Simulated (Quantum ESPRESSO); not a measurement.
# Collinear magnetic orders of TbP with Quantum ESPRESSO, part 2 of 2

Aim: find out which collinear order of TbP costs least.

Quantum ESPRESSO 7.5; PBE with U = 6 eV on Tb f (atomic projectors); plane waves with SSSP 1.3 efficiency PBE potentials, no spin-orbit coupling.

So far, absolute magnetization (μB): step 2 (run 1, typed as ferro +) 6.19.

**3. Run 2, typed as antiferro q=(0,1/2,1/2) +−**

The cell is doubled to 4 atoms to hold this order. The wavevector q is in fractions of the reciprocal vectors of the crystal's primitive cell, as the cells of these inputs are built from it; moments change sign between cells as cos(2π q·R).

File pw.in:

```
&CONTROL
  calculation = 'scf'
  prefix = 'pwscf'
  outdir = './tmp'
  pseudo_dir = './pseudo'
  disk_io = 'nowf'
/
&SYSTEM
  ibrav = 0
  nat = 4
  ntyp = 3
  ecutwfc = 50
  ecutrho = 400
  nbnd = 33
  occupations = 'smearing'
  smearing = 'fd'
  degauss = 0.00367493
  nspin = 2
  starting_magnetization(1) = 0.3158
  starting_magnetization(2) = -0.3158
  starting_magnetization(3) = 0
/
&ELECTRONS
  conv_thr = 8d-09
  electron_maxstep = 150
  mixing_beta = 0.3
  diagonalization = 'cg'
  mixing_ndim = 4
/
ATOMIC_SPECIES
Tb1   158.9254 Tb.paw.z_19.atompaw.wentzcovitch.v1.2.upf
Tb2   158.9254 Tb.paw.z_19.atompaw.wentzcovitch.v1.2.upf
P      30.9738 P.pbe-n-rrkjus_psl.1.0.0.UPF
CELL_PARAMETERS bohr
   0.0000000000    5.3743810984    5.3743810984
  10.7487621969    0.0000000000   10.7487621969
  10.7487621969    5.3743810984    5.3743810984
ATOMIC_POSITIONS crystal
Tb1     0.0000000000    0.0000000000    0.0000000000
Tb2     0.0000000000    0.5000000000    0.0000000000
P       0.5000000000    0.0000000000    0.5000000000
P       0.5000000000    0.5000000000    0.5000000000
K_POINTS automatic
8 4 8 0 0 0
HUBBARD {atomic}
U Tb1-4f 6.0000
U Tb2-4f 6.0000
```

On the command line:

```sh
$ OMP_NUM_THREADS=1 mpirun -n 2 pw.x -nk 2 -in pw.in > pw.out
```

What it wrote:

```text
[banner, memory and clock lines left out]
Program PWSCF v.7.5 starts

     file Tb.paw.z_19.atompaw.wentzcovitch.v1.2.upf: wavefunction(s)  6S 0P 5D 0D 4F 0F renormalized
     file Tb.paw.z_19.atompaw.wentzcovitch.v1.2.upf: wavefunction(s)  6S 0P 5D 0D 4F 0F renormalized
     Message from routine setup:
     using ibrav=0 with symmetry is DISCOURAGED, use correct ibrav instead

     bravais-lattice index     =            0
     lattice parameter (alat)  =       7.6005  a.u.
     unit-cell volume          =     620.9339 (a.u.)^3
     number of atoms/cell      =            4
     number of atomic types    =            3
     number of electrons       =        48.00
     number of Kohn-Sham states=           33
     kinetic-energy cutoff     =      50.0000  Ry
     charge density cutoff     =     400.0000  Ry
     scf convergence threshold =      8.0E-09
     mixing beta               =       0.3000
     number of iterations used =            4  plain     mixing
     Exchange-correlation= PBE
                           (   1   4   3   4   0   0   0)
     Hubbard projectors: atomic
     Hubbard parameters of DFT+U (Dudarev formulation) in eV:
     U(Tb1-4f) =  6.0000
     U(Tb2-4f) =  6.0000

     Internal variables: lda_plus_u =T, lda_plus_u_kind = 0

     Internal variables: orbital_resolved =F, hub_pot_fix =F, apply_U = F

     celldm(1)=   7.600523  celldm(2)=   0.000000  celldm(3)=   0.000000
     celldm(4)=   0.000000  celldm(5)=   0.000000  celldm(6)=   0.000000

     crystal axes: (cart. coord. in units of alat)
               a(1) = (   0.000000   0.707107   0.707107 )
               a(2) = (   1.414214   0.000000   1.414214 )
               a(3) = (   1.414214   0.707107   0.707107 )

     reciprocal axes: (cart. coord. in units 2 pi/alat)
               b(1) = ( -0.707107  0.707107  0.707107 )
               b(2) = ( -0.000000 -0.707107  0.707107 )
               b(3) = (  0.707107  0.707107 -0.707107 )

     PseudoPot. # 1 for Tb read from file:
     Tb.paw.z_19.atompaw.wentzcovitch.v1.2.upf
     Pseudo is Projector augmented-wave + core cor, Zval = 19.0

     PseudoPot. # 2 for Tb read from file:
     Tb.paw.z_19.atompaw.wentzcovitch.v1.2.upf
     Pseudo is Projector augmented-wave + core cor, Zval = 19.0

     PseudoPot. # 3 for P  read from file:
     P.pbe-n-rrkjus_psl.1.0.0.UPF
     Pseudo is Ultrasoft + core correction, Zval =  5.0

     atomic species   valence    mass     pseudopotential
     Tb1              19.00   158.92540     Tb( 1.00)
     Tb2              19.00   158.92540     Tb( 1.00)
     P                 5.00    30.97380     P ( 1.00)

     Starting magnetic structure
     atomic species   magnetization
     Tb1             0.316
     Tb2            -0.316
     P               0.000

     16 Sym. Ops., with inversion, found

   Cartesian axes

     site n.     atom                  positions (alat units)
         1        Tb1    tau(   1) = (   0.0000000   0.0000000   0.0000000  )
         2        Tb2    tau(   2) = (   0.7071068   0.0000000   0.7071068  )
         3        P      tau(   3) = (   0.7071068   0.7071068   0.7071068  )
         4        P      tau(   4) = (   1.4142136   0.7071068   1.4142136  )

     number of k points=    39  Fermi-Dirac smearing, width (Ry)=  0.0037
                       cart. coord. in units 2pi/alat
        k(    1) = (   0.0000000   0.0000000   0.0000000), wk =   0.0039062
        k(    2) = (   0.0883883   0.0883883  -0.0883883), wk =   0.0312500
        k(    3) = (   0.1767767   0.1767767  -0.1767767), wk =   0.0312500
        k(    4) = (   0.2651650   0.2651650  -0.2651650), wk =   0.0312500
        k(    5) = (  -0.3535534  -0.3535534   0.3535534), wk =   0.0078125
        [... 34 further k-points ...]

     Dense  grid:    83769 G-vectors     FFT dimensions: (  50, 100,  90)

     Smooth grid:    29685 G-vectors     FFT dimensions: (  36,  72,  60)

     Generating pointlists ...
     new r_m :   0.2917 (alat units)  2.2169 (a.u.) for type    1
     new r_m :   0.2917 (alat units)  2.2169 (a.u.) for type    2
     new r_m :   0.2917 (alat units)  2.2169 (a.u.) for type    3

     Initial potential from superposition of free atoms

     starting charge      47.9908, renormalised to      48.0000

     STARTING HUBBARD OCCUPATIONS:

     =================== HUBBARD OCCUPATIONS ===================
     ------------------------ ATOM    1 ------------------------
     Tr[ns(  1)] (up, down, total) =   7.00000  1.00000  8.00000
     Atomic magnetic moment for atom   1 =   6.00000
     [... lines left out ...]
     ------------------------ ATOM    2 ------------------------
     Tr[ns(  2)] (up, down, total) =   1.00000  7.00000  8.00000
     Atomic magnetic moment for atom   2 =  -6.00000
     [... lines left out ...]
     Number of occupied Hubbard levels =   16.0000

     Atomic wfc used for Hubbard projectors are NOT orthogonalized

     Starting wfcs are   72 randomized atomic wfcs
     Checking if some PAW data can be deallocated...

     Self-consistent Calculation

     iteration #  1     ecut=    50.00 Ry     beta= 0.30
     CG style diagonalization
     ethr =  1.00E-02,  avg # of iterations =  2.1

     =================== HUBBARD OCCUPATIONS ===================
     ------------------------ ATOM    1 ------------------------
     Tr[ns(  1)] (up, down, total) =   7.01307  1.21150  8.22457
     Atomic magnetic moment for atom   1 =   5.80157
     [... lines left out ...]
     ------------------------ ATOM    2 ------------------------
     Tr[ns(  2)] (up, down, total) =   0.18454  7.01291  7.19745
     Atomic magnetic moment for atom   2 =  -6.82837
     [... lines left out ...]
     Number of occupied Hubbard levels =   15.4220

     total energy              =   -1485.21702200 Ry
     estimated scf accuracy    <       1.31318323 Ry

     total magnetization       =    -1.01 Bohr mag/cell
     absolute magnetization    =    13.37 Bohr mag/cell

     iteration #  2     ecut=    50.00 Ry     beta= 0.30
     CG style diagonalization
     ethr =  2.74E-03,  avg # of iterations =  3.3

     total energy              =   -1483.91732680 Ry
     estimated scf accuracy    <      31.78107907 Ry

     total magnetization       =     6.76 Bohr mag/cell
     absolute magnetization    =     7.80 Bohr mag/cell

     [... further iterations left out ...]

     iteration # 56     ecut=    50.00 Ry     beta= 0.30
     CG style diagonalization
     ethr =  7.08E-11,  avg # of iterations =  3.0

     total energy              =   -1485.92185656 Ry
     estimated scf accuracy    <       0.00000003 Ry

     total magnetization       =    -0.17 Bohr mag/cell
     absolute magnetization    =    12.45 Bohr mag/cell

     iteration # 57     ecut=    50.00 Ry     beta= 0.30
     CG style diagonalization
     ethr =  5.55E-11,  avg # of iterations =  3.1

     Magnetic moment per site  (integrated on atomic sphere of radius R)
     atom   1 (R=0.292)  charge= 16.2880  magn=  6.0306
     atom   2 (R=0.292)  charge= 16.2361  magn= -6.1853
     atom   3 (R=0.292)  charge=  4.0926  magn=  0.0110
     atom   4 (R=0.292)  charge=  4.1041  magn= -0.0386

     End of self-consistent calculation

     =================== HUBBARD OCCUPATIONS ===================
     ------------------------ ATOM    1 ------------------------
     Tr[ns(  1)] (up, down, total) =   7.01325  1.02707  8.04033
     Atomic magnetic moment for atom   1 =   5.98618
     [... lines left out ...]
     ------------------------ ATOM    2 ------------------------
     Tr[ns(  2)] (up, down, total) =   0.91214  7.01325  7.92539
     Atomic magnetic moment for atom   2 =  -6.10112
     [... lines left out ...]
     Number of occupied Hubbard levels =   15.9657

     [... lines left out ...]
     the Fermi energy is    11.7133 ev

!    total energy              =   -1485.92185657 Ry
     estimated scf accuracy    <          3.8E-09 Ry
     smearing contrib. (-TS)   =      -0.00653329 Ry
     internal energy E=F+TS    =   -1485.91532328 Ry

     The total energy is F=E-TS. E is the sum of the following terms:
     one-electron contribution =    -274.58480258 Ry
     hartree contribution      =     164.52686147 Ry
     xc contribution           =     -60.45740540 Ry
     ewald contribution        =    -367.82021456 Ry
     Hubbard energy            =       0.15815445 Ry
     one-center paw contrib.   =    -947.73791666 Ry

     total magnetization       =    -0.17 Bohr mag/cell
     absolute magnetization    =    12.45 Bohr mag/cell

     convergence has been achieved in  57 iterations
```

Elapsed: 19 min, on 2 MPI ranks of Intel Xeon Platinum 8488C (Sapphire Rapids), shared host; peak memory 1.2 GiB.

Spin moment in the atom's sphere by atom:

```csv
atom,spin moment in the atom's sphere (μB)
Tb1,6.03
Tb2,-6.19
P3,0.01
P4,-0.04
```

Read from the output:

| Quantity | Value |
| --- | --- |
| smearing term TS | 0.08889 eV |
| magnetization | -0.167 μB |
| absolute magnetization | 12.45 μB |
| final state | antiferromagnetic |

Spin density in the ac plane of the conventional cell at fractional y = 0.000, with atoms of Tb and P within 0.2 Å of it.

Ten even steps from '_' (-9.14 × 1e0 e/Å³) to '@' (8.83 × 1e0 e/Å³), each cell a mean:
```
@@**++++++++++++++++++++++++++%%
**++++++++++++++++++++++++++++++
++++++++++++++++++++++++++++++++
++++++++++++++++++++++++++++++++
++++++++++++++++++++++++++++++++
++++++++++++++======++++++++++++
++++++++++++==--::====++++++++++
++++++++++++--..__::==++++++++++
++++++++++++==....--==++++++++++
++++++++++++====--==++++++++++++
++++++++++++++++++++++++++++++++
++++++++++++++++++++++++++++++++
++++++++++++++++++++++++++++++++
++++++++++++++++++++++++++++++++
##**++++++++++++++++++++++++++**
@@##++++++++++++++++++++++++++%%
```
Columns run along a (5.7 Å), rows up along c (5.7 Å), edges of the conventional cell, whose origin can differ from the input's. Atoms in or near the plane, at fractional coordinates: Tb at (0.00, 0.00), Tb at (0.50, 0.50), P at (0.50, 0.00), P at (0.00, 0.50).

Valence density in the ac plane of the conventional cell at fractional y = 0.000, with atoms of Tb and P within 0.2 Å of it. It is the smooth field of the valence electrons, not physical close to the nuclei.

Ten steps, logarithmic in the rise over the least value, from '0' (0 e/Å³) to '9' (15 e/Å³), each cell a mean:
```
9852123223321379
7631123333211257
4310012222100023
1100001111000011
2110001221000012
3321013554200123
2331136887411233
3232147998521232
2332137998521232
3321125776311233
2210002343100122
1100001111000011
2100001221100012
5420012333210135
8741123323311368
9862123232321479
```
Columns run along a (5.7 Å), rows up along c (5.7 Å), edges of the conventional cell, whose origin can differ from the input's. Atoms in or near the plane, at fractional coordinates: Tb at (0.00, 0.00), Tb at (0.50, 0.50), P at (0.50, 0.00), P at (0.00, 0.50).

**4. Run 3 (antiferro q=(0,0,1/2) +−)**

This order needs a doubled cell of 4 atoms.

Edit pw.in of step 3 so:

```diff
@@ -35,11 +35,11 @@
    0.0000000000    5.3743810984    5.3743810984
-  10.7487621969    0.0000000000   10.7487621969
-  10.7487621969    5.3743810984    5.3743810984
+   5.3743810984    0.0000000000    5.3743810984
+  10.7487621969   10.7487621969    0.0000000000
 ATOMIC_POSITIONS crystal
 Tb1     0.0000000000    0.0000000000    0.0000000000
-Tb2     0.0000000000    0.5000000000    0.0000000000
-P       0.5000000000    0.0000000000    0.5000000000
-P       0.5000000000    0.5000000000    0.5000000000
+Tb2     0.0000000000    0.0000000000    0.5000000000
+P       0.5000000000    0.5000000000    0.2500000000
+P       0.5000000000    0.5000000000    0.7500000000
 K_POINTS automatic
-8 4 8 0 0 0
+8 8 4 0 0 0
 HUBBARD {atomic}
```

What it wrote:

```text
     [... lines left out ...]
Program PWSCF v.7.5 starts
     [... lines left out ...]
     number of atoms/cell      =            4
     [... lines left out ...]
     number of electrons       =        48.00
     number of Kohn-Sham states=           33
     kinetic-energy cutoff     =      50.0000  Ry
     charge density cutoff     =     400.0000  Ry
     scf convergence threshold =      8.0E-09
     [... lines left out ...]
     12 Sym. Ops., with inversion, found
     [... lines left out ...]
     number of k points=    35  Fermi-Dirac smearing, width (Ry)=  0.0037
     [... lines left out ...]
     iteration #142     ecut=    50.00 Ry     beta= 0.30
     [... lines left out ...]
[key lines of the parts left out:]
total energy              =   -1485.88580802 Ry
total magnetization       =     0.04 Bohr mag/cell
```

Run time: 35 min. Hardware: 2 MPI ranks; peak memory 1.1 GiB.

Residual by cycle:

cycle, log10 residual and a bar from the least value:
```
        1        1.2 #############################
       14        1.4 ##############################
       26        1.3 #############################
       39       -0.6 #####################
       52       -2.9 ###########
       65       -1.0 ###################
       77       -1.2 ##################
       90       -1.0 ###################
      103       -1.6 #################
      116       -3.0 ###########
      128       -4.5 ####
      141       -5.5
```

The run was cut off at its time limit.

After 141 cycles the residual stands at 3.3e-6.

**5. Energies of the orders**

An order is kept where moments of 0.15 μB or more survive with the typed signs; meshes match where a doubled cell samples the same k points as the first cell.

Orders:

```csv
start,final state,typed order kept,energy over the lowest (meV a seeded atom),largest site moment (μB),net moment (μB a cell of the first run),mesh matched,CPU time (s)
ferro +,ferromagnetic,yes,756.4,6.081,6.115,yes,150.1
"antiferro q=(0,1/2,1/2) +-",antiferromagnetic,yes,0,6.185,0.08361,yes,2221
```

**6. Fillings of the first corrected shells**

```csv
start,type,spin,occupation numbers
ferro +,Tb,up,1.002 1.002 1.002 1.002 1.002 1.002 1.002
ferro +,Tb,down,0.001 0.004 0.004 0.004 0.329 0.329 0.329
"antiferro q=(0,1/2,1/2) +-",Tb1,up,1.001 1.002 1.002 1.002 1.002 1.002 1.002
"antiferro q=(0,1/2,1/2) +-",Tb1,down,0.001 0.003 0.003 0.004 0.010 0.010 0.996
"antiferro q=(0,1/2,1/2) +-",Tb2,up,0.001 0.005 0.005 0.213 0.226 0.231 0.231
"antiferro q=(0,1/2,1/2) +-",Tb2,down,1.002 1.002 1.002 1.002 1.002 1.002 1.002
```

**7. Results**

| Item | Value |
| --- | --- |
| moments, largest by run | 6.08, 6.19 μB |
| spread of the energies of the runs with moments | 756 meV a seeded atom |

What this shows: Under a U these runs seem to end in unlike orbital states: the fillings of their corrected shells differ, or their energies lie too far apart for exchange alone. The differences are then no exchange energies, and the ranking says little of the magnetic order. Seeding all runs from one set of occupation matrices is the usual remedy. Open 4f shells have many stationary orbital fillings, so the state need not be the lowest, and spin-only moments miss the orbital part.

[Logs and program files are shortened in this print: banners, set-up blocks, solver, clock and traceback lines can be left out without a mark of their own.]

[Logs are printed without paths, hosts, clocks, repeated set-up lines and the standing remarks that a program may print on its own settings, such as how far it seeks lower states.]

[Hosts, paths, dates, database ids (printed as entryN), source tags and the programs' standing remarks are cut or masked in the printed files.]

[Where a cell is said to come from a database of computed structures, the database is the Materials Project.]
